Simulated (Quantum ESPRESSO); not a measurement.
# ZnS (F-43m): what a setting does to the phonons, part 6 of 7

Wanted: convergence of the phonon frequencies of ZnS (F-43m).

Quantum ESPRESSO 7.5; DFT LDA, scalar-relativistic, plane waves, PseudoDojo norm-conserving pseudopotentials.

So far. Step 19 (The series together: ecutwfc): The loosest runs are far off; in its optical modes the run next to the reference lies 0.00 cm⁻¹ from it. Step 33 (The series together: k divisions): The optical modes lie up to 3.8 cm⁻¹ from the reference run of the series, and 0.02 cm⁻¹ in the run next to it. These are the frequencies of ph.x before the sum rule. The relaxed cell has a = 5.298 Å (conventional setting).

The database entry behind the starting cell differs from later determinations by our own check (about 0.1 % short), so it need not match the best structure at ambient conditions.

## (43) Zone-centre response, ecutrho 1008 Ry

It starts from a fresh copy of the ground state of step 42.

ph.in

```
phonons
&INPUTPH
  prefix = 'x'
  outdir = './tmp'
  fildyn = 's.dyn'
  tr2_ph = 1.0d-18
  epsil  = .true.
/
0.000000000000 0.000000000000 0.000000000000
```

The run is started by

```bash
> OMP_NUM_THREADS=1 mpirun -n 8 ph.x -nk 8 -in ph.in > ph.out
```

What it wrote:

```text
[banners, grids, parts of the stress and lines that vanish by symmetry left out]
[banner, memory and clock lines left out]
Program PHONON v.7.5

[...]
Exchange-correlation= PW
                           (   1   4   0   0   0   0   0)
[...]
kinetic-energy cut-off    =      84.0000  Ry
     charge density cut-off    =    1008.0000  Ry
     convergence threshold     =      1.0E-18
[...]
Exchange-correlation= PW
                           (   1   4   0   0   0   0   0)
[...]
q = (   0.0000000   0.0000000   0.0000000 )
     25 Sym.Ops. (with q -> -q+G )
     G cutoff = 1279.4145  ( 135491 G-vectors)     FFT grid: ( 72, 72, 72)
     G cutoff =  426.4715  (  26229 G-vectors)  smooth grid: ( 45, 45, 45)
     number of k points=    72
[...]
Mode symmetry, T_d (-43m)  point group:
[...]
Dielectric constant
[...]
End of electric fields calculation
          Dielectric constant in cartesian axis
          (       6.227268589      -0.000000000       0.000000000 )
          (       0.000000000       6.227268589       0.000000000 )
          (      -0.000000000      -0.000000000       6.227268589 )
          Effective charges (d Force / dE) in cartesian axis without acoustic sum rule applied (asr)
           atom    1  Zn    Mean Z*:        1.90793
      Ex  (        1.90793        0.00000        0.00000 )
      Ey  (       -0.00000        1.90793        0.00000 )
      Ez  (        0.00000       -0.00000        1.90793 )
           atom    2  S     Mean Z*:       -1.90894
      Ex  (       -1.90894       -0.00000        0.00000 )
      Ey  (       -0.00000       -1.90894       -0.00000 )
      Ez  (        0.00000       -0.00000       -1.90894 )
          Effective charges Sum: Mean:       -0.00101
[...]
Effective charges (d Force / dE) in cartesian axis with asr applied:
           atom    1  Zn    Mean Z*:        1.90844
[...]
atom    2  S     Mean Z*:       -1.90844
[...]
Representation #   1 modes #   1   2   3
[...]
[... iterations left out ...]
      iter #   7   av.it.:  19.8
      thresh= 3.943E-10 alpha_mix =  0.700 |ddv_scf|^2 =  1.019E-18
```

Run time: 3.5 min. Hardware: 8 MPI ranks of Arm Neoverse V2, shared host.

The run was cut off at its time limit.

## (44) Ground state, conv_thr 0.0001 Ry

scf.in

```
&CONTROL
  calculation = 'scf'
  prefix      = 'x'
  outdir      = './tmp'
  pseudo_dir  = './pseudo'
  tprnfor     = .true.
  tstress     = .true.
/
&SYSTEM
  ibrav       = 0
  nat         = 2
  ntyp        = 2
  ecutwfc     = 84.0
  occupations = 'fixed'
  nbnd        = 15
/
&ELECTRONS
  conv_thr         = 1.0d-04
  mixing_beta      = 0.7
  electron_maxstep = 100
/
ATOMIC_SPECIES
 Zn     65.3800  Zn.upf
 S      32.0600  S.upf
CELL_PARAMETERS angstrom
    -2.648752439    0.000000000    2.648752439
     0.000000000    2.648752439    2.648752439
    -2.648752439    2.648752439    0.000000000
ATOMIC_POSITIONS crystal
 Zn     0.250000000   0.250000000   0.250000000
 S      0.000000000   0.000000000   0.000000000
K_POINTS automatic
 12 12 12 0 0 0
```

The run is started by

```bash
> OMP_NUM_THREADS=1 mpirun -n 8 pw.x -nk 8 -in scf.in > scf.out
```

What it wrote:

```text
[banners, grids, parts of the stress and lines that vanish by symmetry left out]
[banner, memory and clock lines left out]
Program PWSCF v.7.5

[...]
kinetic-energy cutoff     =      84.0000  Ry
     charge density cutoff     =     336.0000  Ry
     scf convergence threshold =      1.0E-04
[...]
Exchange-correlation= SLA  PW   NOGX NOGC
                           (   1   4   0   0   0   0   0)
[...]
24 Sym. Ops. (no inversion) found
[...]
number of k points=    72
[...]
End of self-consistent calculation
[...]
highest occupied, lowest unoccupied level (ev):     7.9089   10.0424
!    total energy              =    -440.08069932 Ry
[...]
convergence has been achieved in   4 iterations
[...]
atom    1 type  1   force =    -0.00000000   -0.00000000    0.00000000
     atom    2 type  2   force =     0.00000000    0.00000000    0.00000000
     Total force =     0.000000     Total SCF correction =     0.000000
[...]
total   stress  (Ry/bohr**3)                   (kbar)     P=        1.36
[...]
XML data file, charge density, pseudopotentials, collected wavefunctions
```

Wall time 5.2 s (8 MPI ranks); 41 s of CPU time.

## (45) Linear response at Γ, conv_thr 0.0001 Ry

A loose ground state leaves noise in the wavefunctions that the response inherits.

It starts from a fresh copy of the ground state of step 44.

ph.in is that of step 43.

The run is started by

```bash
> OMP_NUM_THREADS=1 mpirun -n 8 ph.x -nk 8 -in ph.in > ph.out
```

What it wrote:

```text
[banners, grids, parts of the stress and lines that vanish by symmetry left out]
[banner, memory and clock lines left out]
Program PHONON v.7.5

     ./tmp/x.save/

     IMPORTANT: XC functional enforced from input :
     Exchange-correlation= PW
                           (   1   4   0   0   0   0   0)
     Any further DFT definition will be discarded
     Please, verify this is what you really want

     G-vector sticks info

     Reading collected, re-writing distributed wavefunctions in ./tmp/

     Number and degeneracy of irreps per q-point
       N         xq(1)         xq(2)         xq(3)   N irreps
       1   0.000000000   0.000000000   0.000000000       2
        3   3

     Calculation of q =    0.0000000   0.0000000   0.0000000

     phonons

     bravais-lattice index     =            0
     lattice parameter (alat)  =       7.0787  a.u.
     unit-cell volume          =     250.8134 (a.u.)^3
     number of atoms/cell      =            2
     number of atomic types    =            2
     kinetic-energy cut-off    =      84.0000  Ry
     charge density cut-off    =     336.0000  Ry
     convergence threshold     =      1.0E-18
     beta                      =       0.7000
     number of iterations used =            4
     Exchange-correlation= PW
                           (   1   4   0   0   0   0   0)

     celldm(1)=    7.07873  celldm(2)=    0.00000  celldm(3)=    0.00000
     celldm(4)=    0.00000  celldm(5)=    0.00000  celldm(6)=    0.00000

     crystal axes: (cart. coord. in units of alat)
               a(1) = ( -0.7071  0.0000  0.7071 )
               a(2) = (  0.0000  0.7071  0.7071 )
               a(3) = ( -0.7071  0.7071  0.0000 )

     reciprocal axes: (cart. coord. in units 2 pi/alat)
               b(1) = ( -0.7071 -0.7071  0.7071 )
               b(2) = (  0.7071  0.7071  0.7071 )
               b(3) = ( -0.7071  0.7071 -0.7071 )

     Atoms inside the unit cell:

     Cartesian axes

     site n.  atom      mass           positions (alat units)
        1  Zn     65.3800   tau(    1) = (   -0.35355    0.35355    0.35355  )
        2  S      32.0600   tau(    2) = (    0.00000    0.00000    0.00000  )

     Computing dynamical matrix for
                    q = (   0.0000000   0.0000000   0.0000000 )

     25 Sym.Ops. (with q -> -q+G )

     G cutoff =  426.4715  (  26229 G-vectors)     FFT grid: ( 45, 45, 45)
     number of k points=    72
                       cart. coord. in units 2pi/alat
        k(    1) = (   0.0000000   0.0000000   0.0000000), wk =   0.0011574
        k(    2) = (  -0.0589256   0.0589256  -0.0589256), wk =   0.0092593
        k(    3) = (  -0.1178511   0.1178511  -0.1178511), wk =   0.0092593
        [... further k-points left out ...]

     PseudoPot. # 1 for Zn read from file:
     ./pseudo/Zn.upf
     Pseudo is Norm-conserving + core correction, Zval = 20.0

     PseudoPot. # 2 for S  read from file:
     ./pseudo/S.upf
     Pseudo is Norm-conserving + core correction, Zval =  6.0

     Mode symmetry, T_d (-43m)  point group:

     Electric field:
     Dielectric constant
     Born effective charges as d Force / d E

     Atomic displacements:
     There are    2 irreducible representations

     Representation     1      3 modes -  To be done

     Representation     2      3 modes -  To be done

     Alpha used in Ewald sum =   2.8000

     Electric Fields Calculation

      iter #   1   av.it.:   9.4
      thresh= 1.000E-02 alpha_mix =  0.700 |ddv_scf|^2 =  1.328E-07
```

Elapsed: 34 s, on 8 MPI ranks.

The run was cut off at its time limit.

## (46) Ground state, conv_thr 1e-06 Ry

Edit scf.in of step 44 so:

```diff
@@ -17,3 +17,3 @@
 &ELECTRONS
-  conv_thr         = 1.0d-04
+  conv_thr         = 1.0d-06
   mixing_beta      = 0.7
```

The run is started by

```bash
> OMP_NUM_THREADS=1 mpirun -n 8 pw.x -nk 8 -in scf.in > scf.out
```

What it wrote:

```text
[banners, grids, parts of the stress and lines that vanish by symmetry left out]
[banner, memory and clock lines left out]
Program PWSCF v.7.5

[...]
kinetic-energy cutoff     =      84.0000  Ry
     charge density cutoff     =     336.0000  Ry
     scf convergence threshold =      1.0E-06
[...]
Exchange-correlation= SLA  PW   NOGX NOGC
                           (   1   4   0   0   0   0   0)
[...]
24 Sym. Ops. (no inversion) found
[...]
number of k points=    72
[...]
End of self-consistent calculation
[...]
highest occupied, lowest unoccupied level (ev):     7.9281   10.0510
!    total energy              =    -440.08071475 Ry
[...]
convergence has been achieved in   6 iterations
[...]
atom    1 type  1   force =    -0.00000000   -0.00000000    0.00000000
     atom    2 type  2   force =     0.00000000    0.00000000    0.00000000
     Total force =     0.000000     Total SCF correction =     0.000000
[...]
total   stress  (Ry/bohr**3)                   (kbar)     P=        1.26
[...]
XML data file, charge density, pseudopotentials, collected wavefunctions
```

Wall time 7 s (8 MPI ranks).

## (47) Zone-centre response, conv_thr 1e-06 Ry

It starts from a fresh copy of the ground state of step 46.

ph.in is that of step 45.

The run is started by

```bash
> OMP_NUM_THREADS=1 mpirun -n 8 ph.x -nk 8 -in ph.in > ph.out
```

What it wrote:

```text
[banners, grids, parts of the stress and lines that vanish by symmetry left out]
[banner, memory and clock lines left out]
Program PHONON v.7.5

     ./tmp/x.save/

     IMPORTANT: XC functional enforced from input :
     Exchange-correlation= PW
                           (   1   4   0   0   0   0   0)
     Any further DFT definition will be discarded
     Please, verify this is what you really want

     G-vector sticks info

     Reading collected, re-writing distributed wavefunctions in ./tmp/

     Number and degeneracy of irreps per q-point
       N         xq(1)         xq(2)         xq(3)   N irreps
       1   0.000000000   0.000000000   0.000000000       2
        3   3

     Calculation of q =    0.0000000   0.0000000   0.0000000

     phonons

     bravais-lattice index     =            0
     lattice parameter (alat)  =       7.0787  a.u.
     unit-cell volume          =     250.8134 (a.u.)^3
     number of atoms/cell      =            2
     number of atomic types    =            2
     kinetic-energy cut-off    =      84.0000  Ry
     charge density cut-off    =     336.0000  Ry
     convergence threshold     =      1.0E-18
     beta                      =       0.7000
     number of iterations used =            4
     Exchange-correlation= PW
                           (   1   4   0   0   0   0   0)

     celldm(1)=    7.07873  celldm(2)=    0.00000  celldm(3)=    0.00000
     celldm(4)=    0.00000  celldm(5)=    0.00000  celldm(6)=    0.00000

     crystal axes: (cart. coord. in units of alat)
               a(1) = ( -0.7071  0.0000  0.7071 )
               a(2) = (  0.0000  0.7071  0.7071 )
               a(3) = ( -0.7071  0.7071  0.0000 )

     reciprocal axes: (cart. coord. in units 2 pi/alat)
               b(1) = ( -0.7071 -0.7071  0.7071 )
               b(2) = (  0.7071  0.7071  0.7071 )
               b(3) = ( -0.7071  0.7071 -0.7071 )

     Atoms inside the unit cell:

     Cartesian axes

     site n.  atom      mass           positions (alat units)
        1  Zn     65.3800   tau(    1) = (   -0.35355    0.35355    0.35355  )
        2  S      32.0600   tau(    2) = (    0.00000    0.00000    0.00000  )

     Computing dynamical matrix for
                    q = (   0.0000000   0.0000000   0.0000000 )

     25 Sym.Ops. (with q -> -q+G )

     G cutoff =  426.4715  (  26229 G-vectors)     FFT grid: ( 45, 45, 45)
     number of k points=    72
                       cart. coord. in units 2pi/alat
        k(    1) = (   0.0000000   0.0000000   0.0000000), wk =   0.0011574
        k(    2) = (  -0.0589256   0.0589256  -0.0589256), wk =   0.0092593
        k(    3) = (  -0.1178511   0.1178511  -0.1178511), wk =   0.0092593
        [... further k-points left out ...]

     PseudoPot. # 1 for Zn read from file:
     ./pseudo/Zn.upf
     Pseudo is Norm-conserving + core correction, Zval = 20.0

     PseudoPot. # 2 for S  read from file:
     ./pseudo/S.upf
     Pseudo is Norm-conserving + core correction, Zval =  6.0

     Mode symmetry, T_d (-43m)  point group:

     Electric field:
     Dielectric constant
     Born effective charges as d Force / d E

     Atomic displacements:
     There are    2 irreducible representations

     Representation     1      3 modes -  To be done

     Representation     2      3 modes -  To be done

     Alpha used in Ewald sum =   2.8000

     Electric Fields Calculation

      iter #   1   av.it.:   9.4
      thresh= 1.000E-02 alpha_mix =  0.700 |ddv_scf|^2 =  1.338E-07
```

Run time: 38 s. Hardware: 8 MPI ranks.

The run was cut off at its time limit.

## (48) Self-consistent run for the response, conv_thr 1e-08 Ry

Edit scf.in of step 46 so:

```diff
@@ -17,3 +17,3 @@
 &ELECTRONS
-  conv_thr         = 1.0d-06
+  conv_thr         = 1.0d-08
   mixing_beta      = 0.7
```

The run is started by

```bash
> OMP_NUM_THREADS=1 mpirun -n 8 pw.x -nk 8 -in scf.in > scf.out
```

What it wrote:

```text
[banners, grids, parts of the stress and lines that vanish by symmetry left out]
[banner, memory and clock lines left out]
Program PWSCF v.7.5

[...]
kinetic-energy cutoff     =      84.0000  Ry
     charge density cutoff     =     336.0000  Ry
     scf convergence threshold =      1.0E-08
[...]
Exchange-correlation= SLA  PW   NOGX NOGC
                           (   1   4   0   0   0   0   0)
[...]
24 Sym. Ops. (no inversion) found
[...]
number of k points=    72
[...]
End of self-consistent calculation
[...]
highest occupied, lowest unoccupied level (ev):     7.9275   10.0508
!    total energy              =    -440.08071488 Ry
[...]
convergence has been achieved in   7 iterations
[...]
atom    1 type  1   force =     0.00000000    0.00000000   -0.00000000
     atom    2 type  2   force =     0.00000000    0.00000000   -0.00000000
     Total force =     0.000000     Total SCF correction =     0.000000
[...]
total   stress  (Ry/bohr**3)                   (kbar)     P=       -0.13
[...]
XML data file, charge density, pseudopotentials, collected wavefunctions
```

The job ended after 7.2 s (8 MPI ranks).

## (49) Linear response at Γ, conv_thr 1e-08 Ry

It starts from a fresh copy of the ground state of step 48.

ph.in is that of step 47.

The run is started by

```bash
> OMP_NUM_THREADS=1 mpirun -n 8 ph.x -nk 8 -in ph.in > ph.out
```

What it wrote:

```text
[banners, grids, parts of the stress and lines that vanish by symmetry left out]
[banner, memory and clock lines left out]
Program PHONON v.7.5

[...]
Exchange-correlation= PW
                           (   1   4   0   0   0   0   0)
[...]
kinetic-energy cut-off    =      84.0000  Ry
     charge density cut-off    =     336.0000  Ry
     convergence threshold     =      1.0E-18
[...]
Exchange-correlation= PW
                           (   1   4   0   0   0   0   0)
[...]
q = (   0.0000000   0.0000000   0.0000000 )
     25 Sym.Ops. (with q -> -q+G )
     G cutoff =  426.4715  (  26229 G-vectors)     FFT grid: ( 45, 45, 45)
     number of k points=    72
[...]
Mode symmetry, T_d (-43m)  point group:
[...]
Dielectric constant
[...]
iter #   2   av.it.:  17.9
      thresh= 3.657E-05 alpha_mix =  0.700 |ddv_scf|^2 =  1.345E-08
```

It took 43 s on 8 MPI ranks.

The run was cut off at its time limit.

[end of part 6 of 7]

[Host names and launcher messages were left out of these logs when they were recorded.]

[Logs are printed without paths, hosts, clocks, repeated set-up lines and the standing remarks that a program may print on its own settings, such as how far it seeks lower states.]

[Hosts, paths, dates, database ids (printed as entryN), source tags and the programs' standing remarks are cut or masked in the printed files.]
